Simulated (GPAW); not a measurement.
# Angle-resolved view of the (111) face of fcc Pt (6-atom slab)

How far below the vacuum do the levels of the (111) face of fcc Pt (6-atom slab) lie, and where along the normal do they sit? Spin–orbit coupling is left out of the bands unless a step names it.

From the literature, measured:
- Work function, clean Pt(111): 5.77 eV (clean metal surface, literature; Literature value cited from prior work). Quoted in “Low-Energy Electron Reflectivity of Graphene on Copper and other Substrates”, 2013, arxiv:1303.2904.
- Core-level shift, Pt 4f7/2 surface component, magnitude of shift to lower binding energy relative to bulk: 0.41 eV (synchrotron XPS, 125 eV photons; clean Pt(111) single crystal, sharp 1x1 LEED). “Site-dependent charge transfer at the Pt(111)-ZnPc interface and the effect of iodine”, 2014, arxiv:1404.7832.
- Core-level shift, Pt 4f7/2 surface component relative to bulk, surface at lower binding energy (clean surface): 0.35 eV (XPS, 200 eV photons; sputtered, oxygen-treated and annealed single crystal; C 1s shows some adsorbed carbon, so the surface may not be perfectly clean). “Upgrade of the SPECIES beamline at the MAX IV Laboratory”, 2021, pmc:7941297.

Calculated with GPAW 26.7.0; DFT, PBEsol, PAW datasets of GPAW, plane waves, scalar-relativistic.

Most raw output is cut from this account.

## (1) The structure

Symmetry: Fm-3m, No. 225, cubic system. The conventional cell has a = 3.922 Å, b = 3.922 Å, c = 3.922 Å, α = 90.00°, β = 90.00°, γ = 90.00°. Nearest to Pt lie 12 Pt at 2.77 Å.

As a file:

```cif
data_structure
_symmetry_space_group_name_H-M 'P 1'
_symmetry_Int_Tables_number 1
_cell_length_a 2.7731
_cell_length_b 2.7731
_cell_length_c 2.7731
_cell_angle_alpha 60.000
_cell_angle_beta 60.000
_cell_angle_gamma 60.000
_cell_volume 15.08
loop_
_atom_site_label
_atom_site_type_symbol
_atom_site_fract_x
_atom_site_fract_y
_atom_site_fract_z
_atom_site_occupancy
Pt1 Pt 0.00000 0.00000 0.00000 1
```

## (2) The crystal that the slab is cut from

The crystal itself, as given and without relaxation, is the reference for what the surface changes.

run.py

```python
import json
import numpy as np
from ase import Atoms
from ase.parallel import paropen
from gpaw import GPAW, PW, FermiDirac, Mixer, MixerDif, setup_paths

setup_paths.insert(0, '.')
atoms = Atoms(['Pt'],
              cell=[[0.0, 1.9609, 1.9609], [1.9609, 0.0, 1.9609], [1.9609, 1.9609, 0.0]],
              scaled_positions=[[0.0, 0.0, 0.0]],
              pbc=(True, True, True))
params = dict(mode=PW(420),
              xc='PBEsol',
              kpts={'size': (10, 10, 10), 'gamma': True},
              occupations=FermiDirac(0.05),
              nbands=-4,
              maxiter=200,
              txt='gs.txt')
atoms.calc = calc = GPAW(**params)
atoms.get_potential_energy()
ef = calc.get_fermi_level()
nk, ns = len(calc.get_ibz_k_points()), calc.get_number_of_spins()
out = dict(free=atoms.get_potential_energy(force_consistent=True), ef=ef, nel=calc.get_number_of_electrons(), cell=atoms.cell[:], frac=atoms.get_scaled_positions(wrap=False),
           eig=[[calc.get_eigenvalues(k, s) for k in range(nk)] for s in range(ns)], forces=atoms.get_forces(apply_constraint=False))
with paropen('out.json', 'w') as f:
    json.dump(out, f, default=lambda a: a.tolist())
```

On the command line:

```console
gpaw-setup -f PBEsol Pt > setup.log
OMP_NUM_THREADS=1 mpirun -n 8 gpaw python run.py > run.log
```

Wall time 11 s (8 MPI ranks of Intel Xeon Platinum 8259CL at 2.50GHz (Skylake/Cascade Lake), shared host).

Numbers from this step:

* free energy: -7.270 eV
* Fermi energy: 11.98 eV

## (3) Relaxation

System of this step: Pt. The cell holds 6 atoms: 6 Pt. Its edges and angles: a = 2.773 Å, b = 2.773 Å, c = 27.321 Å, α = 90.0°, β = 90.0°, γ = 60.0°. It derives from Pt. How the cell was made: stoichiometric; both faces alike. Regions: L1, 1 atom (1 Pt); L2, 1 atom (1 Pt); L3, 1 atom (1 Pt); mid, 1 atom (1 Pt); rest, 2 atoms (2 Pt). Vacuum lies along c.

Levels and vacuum steps follow bond lengths, so the atoms are relaxed first. 2 atoms are held to stand for the bulk.

run.py

```python
import json
import numpy as np
from ase import Atoms
from ase.parallel import paropen
from gpaw import GPAW, PW, FermiDirac, Mixer, MixerDif, setup_paths
from ase.constraints import FixAtoms
from ase.optimize import BFGS

setup_paths.insert(0, '.')
atoms = Atoms(['Pt', 'Pt', 'Pt', 'Pt', 'Pt', 'Pt'],
              cell=[[2.773131, 0.0, 0.0], [1.386566, 2.401602, 0.0], [0.0, 0.0, 27.321261]],
              scaled_positions=[[0.0, 0.0, 0.707188], [0.333333, 0.333333, 0.624313], [0.666667, 0.666667, 0.541438], [0.0, 0.0, 0.458562], [0.333333, 0.333333, 0.375687], [0.666667, 0.666667, 0.292812]],
              pbc=(True, True, True))
params = dict(mode=PW(420),
              xc='PBEsol',
              kpts={'size': (12, 12, 1), 'gamma': True},
              occupations=FermiDirac(0.05),
              nbands=-8,
              maxiter=200,
              txt='gs.txt',
              mixer=Mixer(0.05, 8, 80))
atoms.set_constraint(FixAtoms([2, 3]))
atoms.calc = calc = GPAW(**params)
opt = BFGS(atoms, trajectory='relax.traj', logfile='relax.log')
done = opt.run(fmax=0.03, steps=45)
atoms.get_potential_energy()
ef = calc.get_fermi_level()
nk, ns = len(calc.get_ibz_k_points()), calc.get_number_of_spins()
out = dict(free=atoms.get_potential_energy(force_consistent=True), ef=ef, nel=calc.get_number_of_electrons(), cell=atoms.cell[:], frac=atoms.get_scaled_positions(wrap=False),
           eig=[[calc.get_eigenvalues(k, s) for k in range(nk)] for s in range(ns)], forces=atoms.get_forces(apply_constraint=False), done=bool(done))
out['v'] = calc.get_electrostatic_potential().mean(axis=(0, 1))
with paropen('out.json', 'w') as f:
    json.dump(out, f, default=lambda a: a.tolist())
```

Elapsed: 7.4 min, on 8 MPI ranks.

Relaxation path:

| step | energy less that of the first step (eV) | largest force (eV/Å) |
| --- | --- | --- |
| 1 | 0.0000 | 0.2029 |
| 2 | -0.0012 | 0.1408 |
| 3 | -0.0027 | 0.0600 |
| 4 | -0.0030 | 0.0430 |
| 5 | -0.0030 | 0.0260 |

The atoms that moved most (Å):

| atom | dx | dy | dz | length |
| --- | --- | --- | --- | --- |
| Pt5 | 0.000 | 0.000 | 0.012 | 0.012 |
| Pt2 | 0.000 | 0.000 | -0.012 | 0.012 |

The relaxed structure:

```cif
data_structure
_symmetry_space_group_name_H-M 'P 1'
_symmetry_Int_Tables_number 1
_cell_length_a 2.7731
_cell_length_b 2.7731
_cell_length_c 27.3213
_cell_angle_alpha 90.000
_cell_angle_beta 90.000
_cell_angle_gamma 60.000
_cell_volume 181.96
loop_
_atom_site_label
_atom_site_type_symbol
_atom_site_fract_x
_atom_site_fract_y
_atom_site_fract_z
_atom_site_occupancy
Pt1 Pt 0.00000 0.00000 0.70728 1
Pt2 Pt 0.33333 0.33333 0.62386 1
Pt3 Pt 0.66667 0.66667 0.54144 1
Pt4 Pt 0.00000 0.00000 0.45856 1
Pt5 Pt 0.33333 0.33333 0.37614 1
Pt6 Pt 0.66667 0.66667 0.29272 1
```

This step gave:

* free energy: -42.21 eV
* Fermi energy: 2.971 eV
* work function, upper face: 5.823 eV
* work function, lower face: 5.823 eV

The relaxation ends 0.5 meV an atom lower, with a reported largest force of 0.026 eV/Å.

## (4) Bands by layer

This is the main run. States are solved along the surface zone's path and weighed by where they lie along the normal, since photoemission sees the top layers.

run.py

```python
import json
import numpy as np
from ase import Atoms
from ase.parallel import paropen
from gpaw import GPAW, PW, FermiDirac, Mixer, MixerDif, setup_paths

setup_paths.insert(0, '.')
atoms = Atoms(['Pt', 'Pt', 'Pt', 'Pt', 'Pt', 'Pt'],
              cell=[[2.773131, 0.0, 0.0], [1.386566, 2.401602, 0.0], [0.0, 0.0, 27.321261]],
              scaled_positions=[[0.0, -0.0, 0.707277], [0.333333, 0.333333, 0.62386], [0.666667, 0.666667, 0.541438], [0.0, 0.0, 0.458562], [0.333333, 0.333333, 0.37614], [0.666667, 0.666667, 0.292723]],
              pbc=(True, True, True))
params = dict(mode=PW(420),
              xc='PBEsol',
              kpts={'size': (18, 18, 1), 'gamma': True},
              occupations=FermiDirac(0.05),
              nbands=-8,
              maxiter=200,
              txt='gs.txt',
              mixer=Mixer(0.05, 8, 80))
atoms.calc = calc = GPAW(**params)
atoms.get_potential_energy()
ef = calc.get_fermi_level()
nk, ns = len(calc.get_ibz_k_points()), calc.get_number_of_spins()
out = dict(free=atoms.get_potential_energy(force_consistent=True), ef=ef, nel=calc.get_number_of_electrons(), cell=atoms.cell[:], frac=atoms.get_scaled_positions(wrap=False),
           eig=[[calc.get_eigenvalues(k, s) for k in range(nk)] for s in range(ns)], forces=atoms.get_forces(apply_constraint=False))
out['v'] = calc.get_electrostatic_potential().mean(axis=(0, 1))
out['site_potential'] = calc.get_atomic_electrostatic_potentials()
dos = calc.dos(shift_fermi_level=False)
e = ef + np.arange(-30, 12, 0.05)
out['e'], out['dos'] = e - ef, dos.raw_dos(e, width=0.15)
kpts = [[-0.333333, 0.333333, 0.0], [-0.366667, 0.316667, 0.0], [-0.4, 0.3, 0.0], [-0.433333, 0.283333, 0.0], ..., [-0.35, 0.3, 0.0]]  # list cut here
bands = calc.fixed_density(kpts=kpts, symmetry='off', txt='bands.txt', convergence={'bands': -2})
out['band_e'] = [[bands.get_eigenvalues(k, s) for k in range(len(kpts))] for s in range(ns)]
bands.write('bands.gpw', mode='all')
with paropen('out.json', 'w') as f:
    json.dump(out, f, default=lambda a: a.tolist())
```

Wall time 6.5 min (8 MPI ranks); 51 min of CPU time.

Numbers from this step:

| Property | Result |
| --- | --- |
| free energy | -42.18 eV |
| Fermi energy | 2.991 eV |
| work function, upper face | 5.805 eV |
| work function, lower face | 5.805 eV |
| DOS at the Fermi level | 11.97 states/eV/cell |

A(k,E), total over k along the path and E. Zero: Fermi level.

Ten even steps from '0' (0.0 eV⁻¹) to '9' (11.0 eV⁻¹), each cell a mean:
```
001000000000000000100000132100
001000000000000000000002311000
000100000000000000000002110000
000110000000000000100011110000
000111000000000001000110100000
000021101000001010011122100000
012323111111111111222566532100
543235423334543233236865565455
322112543234343322367432333333
112233443454445434554322233221
443332344445554445533211223234
333333466422222355443222222433
444433345554445666533322223344
222332346899999976544322233433
443445444579997543343333333344
344544444432123444321122222333
565455442100000122211111123555
554444420000000002332111123455
233432122000000022233344344332
000122111210001221223444443100
000001111122222111112222210000
000000110111111101110000000000
```
Columns: k along the path (Å⁻¹) from 0 to 3.57; rows upwards: E (eV) from -7.7 to 3.7.

A(k,E), top over k along the path and E. Zero: Fermi level.

Ten even steps from '0' (0.01 eV⁻¹) to '9' (4.04 eV⁻¹), each cell a mean:
```
001000000000000000000010131000
001100000000000000000102311000
000100001000000010000001110000
000110000100000000100011100000
000011000010000001000110000000
000011100010001010011122100000
012222111111221111212566532100
443235423334543333236754555444
332212543234343322366432333333
112234443454445434553222233321
433322244443434445533211223234
222223456422122355343222222432
655433334554445665533222222345
332343345799999865433222233333
433345544456665433333333323234
444544443321112233321111122334
555444432000000012211111113455
333333320000000001232111133333
112222122000000022233444433211
000011111210001221122333321100
000000101123332111111111110000
000000010100100101100000000000
```
Columns: k along the path (Å⁻¹) from 0 to 3.57; rows upwards: E (eV) from -7.7 to 3.7.

A(k,E), middle over k along the path and E. Zero: Fermi level.

Values in eV⁻¹, 12 rows by 16 columns, each cell a mean:
```
0.17 0.40 0.17 0.17 0.09 0.02 0.02 0.02 0.03 0.20 0.11 0.17 0.53 0.98 0.65 0.02
0.03 0.48 0.22 0.20 0.15 0.05 0.03 0.03 0.12 0.13 0.22 0.12 0.64 0.52 0.10 0.03
0.06 0.19 0.54 0.21 0.25 0.14 0.06 0.10 0.17 0.26 0.16 0.43 0.42 0.30 0.08 0.05
0.47 0.97 1.19 0.48 0.43 0.51 0.47 0.48 0.57 0.56 0.64 1.40 2.08 1.30 0.81 0.45
1.40 0.68 0.82 1.34 0.88 0.90 1.10 1.00 0.82 0.85 1.68 2.03 1.17 1.41 1.33 1.44
1.02 1.09 1.15 1.41 1.22 1.60 2.19 1.89 1.26 1.48 1.58 0.88 0.78 0.81 0.93 1.04
1.11 1.21 1.22 1.50 1.94 1.28 0.83 1.06 1.64 1.76 1.13 1.02 1.00 1.04 1.13 1.07
1.24 1.12 1.09 1.30 2.16 3.28 3.74 3.52 2.89 2.13 2.05 1.65 1.36 1.35 1.27 1.26
1.39 1.67 1.79 1.61 2.03 1.84 1.43 1.63 1.91 1.50 1.00 0.78 0.84 1.00 1.33 1.38
2.77 2.00 1.74 1.82 0.61 0.18 0.14 0.15 0.33 0.98 0.90 0.63 0.53 0.72 1.58 2.70
0.65 1.22 1.31 0.62 0.77 0.27 0.10 0.15 0.56 0.83 1.19 1.53 1.54 1.79 1.54 0.69
0.08 0.10 0.23 0.62 0.39 0.72 0.71 0.73 0.57 0.44 0.85 0.94 1.06 0.66 0.15 0.08
```
Columns: k along the path (Å⁻¹) from 0 to 3.57; rows upwards: E (eV) from -7.7 to 3.7.

Peaks of A(k,E) at the labelled points: for each region the eleven nearest the zero at most, each over 6 % of that point's highest, and the highest may be left out; weight and spread sum the levels within three half widths or 0.3 eV, so near peaks share levels. Peaks of the spectral function, the first 40 of 82 rows:

| point | weight on | E (eV) | A (1/eV) | weight near the peak | rms spread of levels (eV) |
| --- | --- | --- | --- | --- | --- |
| K | total | -5.66 | 7.325 | 4 | 0.182 |
| K | total | -5.2 | 8.058 | 6 | 0.193 |
| K | total | -4.82 | 7.468 | 8 | 0.287 |
| K | total | -4.5 | 6.201 | 5 | 0.18 |
| K | total | -3.84 | 6.896 | 4 | 0.121 |
| K | total | -2.92 | 8.696 | 4 | 0.035 |
| K | total | -2.02 | 7.36 | 5 | 0.187 |
| K | total | -1.64 | 5.496 | 5 | 0.187 |
| K | total | -0.48 | 7.083 | 6 | 0.152 |
| K | total | -0.24 | 7.903 | 6 | 0.152 |
| K | top | -5.66 | 1.5 | 0.857 | 0.2 |
| K | top | -5.2 | 2.394 | 1.866 | 0.205 |
| K | top | -4.8 | 2.622 | 2.49 | 0.274 |
| K | top | -4.5 | 2.595 | 1.867 | 0.164 |
| K | top | -3.84 | 1.984 | 1.114 | 0.121 |
| K | top | -2.92 | 4.17 | 1.981 | 0.035 |
| K | top | -2 | 1.683 | 1.51 | 0.185 |
| K | top | -1.64 | 2.288 | 1.51 | 0.185 |
| K | top | -0.5 | 2.571 | 2.045 | 0.154 |
| K | top | -0.26 | 2.481 | 2.045 | 0.154 |
| K | middle | -5.68 | 4.332 | 2.285 | 0.16 |
| K | middle | -5.2 | 3.271 | 2.268 | 0.169 |
| K | middle | -4.94 | 2.854 | 2.424 | 0.215 |
| K | middle | -3.86 | 2.95 | 1.772 | 0.121 |
| K | middle | -2.02 | 4.022 | 1.979 | 0.098 |
| K | middle | -0.24 | 2.945 | 1.909 | 0.143 |
| Γ | total | -7.44 | 2.697 | 3 | 0.195 |
| Γ | total | -7.06 | 4.485 | 3 | 0.195 |
| Γ | total | -3.66 | 14.79 | 11 | 0.17 |
| Γ | total | -3.08 | 11.52 | 7 | 0.174 |
| Γ | total | -2 | 3.895 | 5 | 0.168 |
| Γ | total | -1.62 | 9.199 | 7 | 0.249 |
| Γ | total | -1.28 | 6.27 | 6 | 0.178 |
| Γ | total | -0.76 | 5.534 | 2 | 0 |
| Γ | total | -0.02 | 7.962 | 5 | 0.115 |
| Γ | top | -7.04 | 1.996 | 1.081 | 0.143 |
| Γ | top | -3.56 | 4.5 | 3.336 | 0.214 |
| Γ | top | -3.08 | 5.061 | 3.026 | 0.165 |
| Γ | top | -2.02 | 1.11 | 1.249 | 0.186 |
| Γ | top | -1.6 | 2.467 | 2.094 | 0.263 |

The planar mean, electrostatic potential oscillates, so the rows of the table below give means over windows of 2.28 Å about each position, cut where the curve ends. Its maxima inside the range that stand out by 2 % of the span (Å: eV): 9.1: 0.109, 11.4: -0.424, 13.7: -0.291, 15.9: -0.424, 18.2: 0.109. Its minima: 8.0: -26.8, 10.3: -26.9, 12.5: -27.0, 14.8: -27.0, 17.0: -26.9, 19.3: -26.8.

From the Fermi level. Planar mean, electrostatic potential against z; means over each step:

| z (Å) | planar mean, electrostatic potential (eV) |
| --- | --- |
| 1.14 | 5.80 |
| 3.42 | 5.80 |
| 5.70 | 5.36 |
| 7.98 | -11.1 |
| 10.26 | -11.8 |
| 12.54 | -11.9 |
| 14.82 | -11.9 |
| 17.10 | -11.8 |
| 19.38 | -11.1 |
| 21.66 | 5.41 |
| 23.94 | 5.80 |
| 26.22 | 5.80 |

DOS against E, zero at the Fermi level; read off at these points:

E (eV), DOS (states/eV/cell) and a bar:
```
   -11.15        0.0 
   -10.85        0.0 
   -10.55        0.0 
   -10.25        0.0 
    -9.95        0.1 
    -9.65        0.2 
    -9.35        0.2 
    -9.05        0.4 #
    -8.75        0.5 #
    -8.45        0.5 #
    -8.15        0.6 #
    -7.85        0.9 ##
    -7.55        1.0 ##
    -7.25        1.3 ###
    -6.95        3.5 ########
    -6.65        4.5 ##########
    -6.35        6.8 ################
    -6.05        6.4 ###############
    -5.75        8.4 ####################
    -5.35        6.2 ###############
    -5.05        5.8 ##############
    -4.75        7.3 #################
    -4.45        8.3 ###################
    -4.15        8.1 ###################
    -3.85        9.5 ######################
    -3.55       12.4 #############################
    -3.45       12.8 ##############################
    -3.25       11.0 ##########################
    -2.95       11.9 ############################
    -2.65        7.4 #################
    -2.35        6.8 ################
    -2.05       10.3 ########################
    -1.75        7.9 ###################
    -1.45        8.8 #####################
    -1.35        9.2 ######################
    -1.15        8.4 ####################
    -0.85        7.7 ##################
    -0.55        8.9 #####################
    -0.25       11.0 ##########################
    -0.15       12.3 #############################
    -0.05       12.2 #############################
     0.05       11.5 ###########################
```

Electrostatic potential energy averaged over the atom's compensation charge by atom:

| atom | electrostatic potential energy averaged over the atom's compensation charge (eV) |
| --- | --- |
| Pt1 | -87.9 |
| Pt2 | -88.5 |
| Pt3 | -88.6 |
| Pt4 | -88.6 |
| Pt5 | -88.5 |
| Pt6 | -87.9 |

(Part 1 of 2 ends here.)

[Logs are printed without paths, hosts, clocks, repeated set-up lines and the standing remarks that a program may print on its own settings, such as how far it seeks lower states.]

[Hosts, paths, dates, database ids (printed as entryN), source tags and the programs' standing remarks are cut or masked in the printed files.]

[Maps of the electrostatic potential energy from the unnamed code leave out the sawtooth potential of an applied field or a dipole correction, so their vacuum need not be flat; work functions include it.]
